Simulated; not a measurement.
**Lattice dynamics of PbS (Galena, Fm-3m)**

Aim: the vibrations of PbS (Galena, Fm-3m), their spectra, and whether the structure is stable.

Method: DFT PBE, scalar-relativistic, plane waves, PAW; PAW set soft_1.

Most raw output is cut from this account.

The database entry behind the starting cell differs from later determinations by our own check (about 0.1 % short), so it need not match the best structure at ambient conditions.

In doubt: the program warns that the response may not be converged on this k-mesh (step 4), which bears on the force constants and all frequencies.

## (1) Set-up

It takes space group Fm-3m (No. 225, cubic). The conventional cell has a = 5.931 Å, b = 5.931 Å, c = 5.931 Å, α = 90.00°, β = 90.00°, γ = 90.00°. Nearest to Pb lie 6 S at 2.97 Å. Nearest to S lie 6 Pb at 2.97 Å. Farther neighbours and most contacts between anions are not listed.

## (2) Bringing the structure to rest

The cell and atoms are relaxed, since residual forces and stress would shift the frequencies.

Input file input.yaml:

```yaml
crystal:
  lattice:
    - [0.0, 2.96575, 2.96575]
    - [2.96575, 0.0, 2.96575]
    - [2.96575, 2.96575, 0.0]
  atoms:
    - { symbol: Pb, position: [0.0, 0.0, 0.0] }
    - { symbol: S, position: [0.5, 0.5, 0.5] }
kpoints:
  mp_grid: { grid: [10, 10, 10] }
hamiltonian:
  xc: pbe
  pseudopotentials: { kind: paw, paw: { folder: soft_1 } }
scf:
  occupations: { method: gaussian, width: 0.02 }
output:
  forces: true
  stress: true
  eigenvalues: true
  write_density: true
  write_potential: true
  elf: true
  volumetric_format: npy
relax:
  adjacent_minimum: "off"
  f_tol: 0.005
  max_steps: 80
  cell: { stress_tol: 0.05 }
```

Run with:

```console
$ dft run input.yaml --threads 4 --pin off --max-ram 7168MiB --backend cpu --events-out ev --progress --plain --runs-dir out
```

The job ended after 10 s (4 threads of Intel Xeon at 2.50GHz (Skylake/Cascade Lake), shared host; peak memory 0.38 GiB; 25 s of CPU time).

Relaxation path:

```
step  energy less that of the first step (eV)  largest force component (eV/Å)  pressure (GPa)  volume (Å³)
   1                                   0.0000                          0.0000            2.24        52.17
   2                                  -0.0093                          0.0000           -1.10        55.45
   3                                  -0.0137                          0.0000           -0.07        54.32
   4                                  -0.0137                          0.0000            0.00        54.25
  5*                                  -0.0140                          0.0000            0.00        54.25
```

Relaxation steps marked * repeat the geometry before them on a plane-wave basis chosen anew for their cell, so energy and pressure can jump there.

Forces are held to the 48 operations that the run works with; a distortion that breaks them can't arise in this run.

| conventional cell, symmetrised | before | after | change |
| --- | --- | --- | --- |
| a (Å) | 5.931 | 6.009 | +1.3 % |
| b (Å) | 5.931 | 6.009 | +1.3 % |
| c (Å) | 5.931 | 6.009 | +1.3 % |
| volume (Å³/atom) | 26.09 | 27.12 | +4.0 % |

Final coordinates:

```cif
data_structure
_symmetry_space_group_name_H-M 'P 1'
_symmetry_Int_Tables_number 1
_cell_length_a 4.2491
_cell_length_b 4.2491
_cell_length_c 4.2491
_cell_angle_alpha 60.000
_cell_angle_beta 60.000
_cell_angle_gamma 60.000
_cell_volume 54.25
loop_
_atom_site_label
_atom_site_type_symbol
_atom_site_fract_x
_atom_site_fract_y
_atom_site_fract_z
_atom_site_occupancy
Pb1 Pb 0.00000 0.00000 0.00000 1
S2 S 0.50000 0.50000 0.50000 1
```

This step gave:

| Quantity | Value |
| --- | --- |
| pressure | -0.002191 GPa |
| gap on the k-mesh | 0.5006 eV |
| volume per atom | 27.12 Å³ |
| direct gap on mesh | 0.5006 eV |

Electrostatic potential energy in the ac plane of the conventional cell at fractional y = 0.000, with atoms of Pb and S within 0.2 Å of it. With pseudopotentials it is smooth inside the atoms' cores, unlike the true potential.

Values in eV, 9 rows by 16 columns, each cell a mean:
```
-32 -32 -14   5   9   6 -12 -28 -29 -22   0   9   8  -3 -27 -32
 -6  -1   6   9  11  11   9   5   4   7  10  11  10   8   3  -5
  7   9  10  11  11   9   6   3   2   5   8  10  11  11  10   8
-24 -14   4  10   8   0 -20 -30 -31 -27  -8   6  10   8  -5 -22
-26 -31  -5   8   7  -8 -32 -30 -28 -33 -21   3   9   4 -22 -30
-15  -5   7  10   9   3 -12 -24 -26 -19  -2   7  10   9   1 -12
  8   9  10  11  11  10   8   7   6   8   9  11  11  11   9   8
-17  -9   2   8  11  10   6  -2  -4   3   9  11  10   6  -4 -14
-30 -33 -19   3   9   5 -18 -31 -28 -28  -3   8   7  -6 -31 -31
```
Columns run along a (6.0 Å; values clipped at the 3rd and 97th percentile), rows up along c (6.0 Å), edges of the conventional cell, whose origin can differ from the input's. Atoms in or near the plane, at fractional coordinates: Pb at (0.00, 0.00), Pb at (0.50, 0.50), S at (0.50, 0.00), S at (0.00, 0.50).

ELF in the ac plane of the conventional cell at fractional y = 0.000, with atoms of Pb and S within 0.2 Å of it. It is the smooth field of the valence electrons, not physical close to the nuclei.

Ten even steps from '0' (0.02) to '9' (0.84), each cell a mean:
```
02433796149952430
34422699899842353
44311479998621234
22100134554200122
54310012222100245
99741134443212689
89962244345324899
26973342014425994
05973341003425981
58972343124424996
99852244444313799
77520123332101467
32200022332100123
33210257776410123
44422589999731344
13432798569942442
01433795028952430
```
Columns run along a (6.0 Å), rows up along c (6.0 Å), edges of the conventional cell, whose origin can differ from the input's. Atoms in or near the plane, at fractional coordinates: Pb at (0.00, 0.00), Pb at (0.50, 0.50), S at (0.50, 0.00), S at (0.00, 0.50).

Valence density in the ac plane of the conventional cell at fractional y = 0.000, with atoms of Pb and S within 0.2 Å of it. It is the smooth field of the valence electrons, not physical close to the nuclei.

Ten steps, logarithmic in the rise over the least value, from '_' (0.0 e/Å³) to '@' (7.5 e/Å³), each cell a mean:
```
@@%%**--::--++++==++++==::::++##@@
%%##==::..::==++++++==--::..--**##
++==::..__..::======--::..__::--++
::::..______..::::::::..______..::
::::..______..::::::..______..::::
==--::..__..::==++==--::__..::--==
++++==::..::==##%%##**--..::--==++
==++++--::--**%%@@@@##==::::==++++
--++++--::--**@@@@@@%%++::::==++==
++++==--::--++%%@@%%##==::::==++++
++==--::..::--++****==::....::==++
----::______::------::..____..::--
::::..______..::::::..________..::
----..______::------::..____..::--
**++--....::--==++++==::....::==**
%%%%++--::--==++++++++--::::==##%%
@@%%**--::--++++--==++==::::++%%@@
```
Columns run along a (6.0 Å), rows up along c (6.0 Å), edges of the conventional cell, whose origin can differ from the input's. Atoms in or near the plane, at fractional coordinates: Pb at (0.00, 0.00), Pb at (0.50, 0.50), S at (0.50, 0.00), S at (0.00, 0.50).

In this step the volume went from 26.09 to 27.12 Å³/atom.

## (3) Tight relaxation

Phonons need a cell at rest on their own settings, so the relaxation is repeated with tight tolerances on forces and stress on the k mesh and occupations of the first response run.

input.yaml, the sections that differ from step 2:

```yaml
crystal:
  lattice:
    - [0.0, 3.0045684601, 3.0045684601]
    - [3.0045684601, 0.0, 3.0045684601]
    - [3.0045684601, 3.0045684601, 0.0]
  atoms:
    - { symbol: Pb, position: [0.0, 0.0, 0.0] }
    - { symbol: S, position: [0.5, 0.5, 0.5] }
scf:
  occupations: { method: fixed }
output:
  forces: true
  stress: true
  eigenvalues: true
relax:
  adjacent_minimum: "off"
  f_tol: 0.001
  max_steps: 60
  cell: { stress_tol: 0.01 }
# kpoints, hamiltonian: as in step 2
```

The job ended after 5.4 s (4 threads; peak memory 0.36 GiB; 11 s of CPU time).

Little changed from the start: no atom moved by 0.005 Å and no cell edge by 0.1 %.

Numbers from this step:

| Quantity | Value |
| --- | --- |
| pressure | -0.002190 GPa |

The forces vanish by symmetry and the pressure is -0.002 GPa, within the tolerances set. The cell now holds 27.12 Å³/atom.

## (4) Linear response at the zone centre

The zone centre is the only wavevector solved here; it holds the modes that light can see, as far as symmetry allows. The response to a homogeneous field gives the Born charges and the dielectric tensor.

input.yaml, the sections that differ from step 3:

```yaml
output:
  eigenvalues: true
phonons:
  method: dfpt
  dielectric: true
  rigid_motions: translations
# crystal, kpoints, hamiltonian, scf: as in step 3
# relax: removed
```

The job ended after 56 s (4 threads; peak memory 0.77 GiB; 2.9 min of CPU time).

This step gave:

```
sum-rule residual before enforcement                    : 6.29e-5 eV/Å²
miss of the charge sum rule                             : 0.003776 e
estimated error of the dielectric tensor                : 0.05745
estimated error of the Born charges                     : 0.01986 e
point group                                             : m-3m
highest optical mode at the zone centre (no LO-TO term) : 41.41 cm⁻¹
lowest optical zone-centre mode                         : 41.41 cm⁻¹
mean high-frequency dielectric constant                 : 15.77
largest Born charge (third of the trace)                : 4.398 e
mean static dielectric constant                         : 384.3
top of the zone-centre spectrum with the field          : 204.4 cm⁻¹
```

Without the LO-TO term. Patterns of degenerate modes are one choice out of their space. The modes at Γ (shares of kinetic energy by element, %):

| mode | frequency (cm⁻¹) | symmetry | Pb % | S % |
| --- | --- | --- | --- | --- |
| 1 | 0.0 | acoustic | 87 | 13 |
| 2 | 0.0 | acoustic | 87 | 13 |
| 3 | 0.0 | acoustic | 87 | 13 |
| 4 | 41.4 | T1u | 13 | 87 |
| 5 | 41.4 | T1u | 13 | 87 |
| 6 | 41.4 | T1u | 13 | 87 |

Displacements in mode 6 (41.4 cm⁻¹), the largest set to 1:
```
Pb1 -0.15  0.02  0.00
S2   1.00 -0.15  0.00
```

Optical modes at the zone centre, without and with the macroscopic field of the longitudinal modes; each column is sorted by frequency, so a row need not hold one and the same mode. Modes with and without the field, by row:

| rank among optical modes | no field (cm⁻¹) | q along (1, 0, 0) (cm⁻¹) |
| --- | --- | --- |
| 1 | 41.4 | 41.4 |
| 2 | 41.4 | 41.4 |
| 3 | 41.4 | 204.4 |

Born charge (rows field, columns displacement) (e), principal values of the symmetric part by kind of site:

```
atom  atoms with these values    low  middle   high   mean
 Pb1                        1   4.40    4.40   4.40   4.40
  S2                        1  -4.40   -4.40  -4.40  -4.40
```

In full for Pb1:

```
4.40 0.00 0.00
0.00 4.40 0.00
0.00 0.00 4.40
```

High-frequency dielectric tensor:

```
15.77  0.00  0.00
 0.00 15.77  0.00
 0.00  0.00 15.77
```

Static dielectric tensor (ions relaxed, fixed cell):

```
384.3   0.0   0.0
  0.0 384.3   0.0
  0.0   0.0 384.3
```

Transverse modes. Lines of the infrared spectrum (strongest = 100):

| position (cm⁻¹) | label | relative intensity |
| --- | --- | --- |
| 41 | T1u | 100 |

Before it was imposed, the acoustic sum rule was missed by 6.3e-5 eV/Å² and the charge sum rule by 0.0038 e. Small misses are needed for a sound result but don't prove that mesh and cutoff are converged. The lowest optical mode is real, 41.4 cm⁻¹.

The log warns of the k mesh: “the force constants stand on the 10×10×10 k-mesh, whose period is 11.46 times the interband length at k = (0.0000, 0.0000, -0.5000), direct gap 0.501 eV, under 14: take them and everything formed from them as unconverged”.

## (5) Summary of results

| Quantity | Value |
| --- | --- |
| space group after relaxation (within 0.01 Å) | Fm-3m |
| volume per atom | 27.1 Å³ |
| gap on the k-mesh | 0.501 eV |
| highest optical mode at the zone centre (no LO-TO term) | 41.4 cm⁻¹ |
| top of the zone-centre spectrum with the field | 204 cm⁻¹ |
| lowest optical zone-centre mode | 41.4 cm⁻¹ |
| mean high-frequency dielectric constant | 15.8 |
| mean static dielectric constant | 384 |
| largest Born charge (third of the trace) | 4.40 e |
| imaginary modes at Γ (the only wavevector solved) | none |

**Reading.** The structure is stable against zone-centre distortions, since no mode there is imaginary; other wavevectors were not solved, so zone-boundary instabilities are untested. Without the field, the optical modes at Γ form one degenerate level at 41 cm⁻¹. No dispersion was computed. The highest mode in this list at Γ, 41.4 cm⁻¹, is mostly motion of S (87 % of the kinetic energy). With the macroscopic field of the longitudinal modes the top of the zone-centre spectrum lies at 204 cm⁻¹, against 41 cm⁻¹ without it. Lattice motion raises the mean dielectric constant from 15.77 to 384.3. The strongest infrared line is at 41 cm⁻¹. With the field response the log warns that the k mesh is coarse for the force constants too, so the frequencies may not be converged. Spin-orbit coupling is left out, which can matter for the heavy elements here. These are harmonic frequencies at zero temperature: anharmonic shifts, linewidths and thermal expansion are left out.

[Logs are printed without paths, hosts, clocks, repeated set-up lines and the standing remarks that a program may print on its own settings, such as how far it seeks lower states.]

[Hosts, paths, dates, database ids (printed as entryN), source tags and the programs' standing remarks are cut or masked in the printed files.]
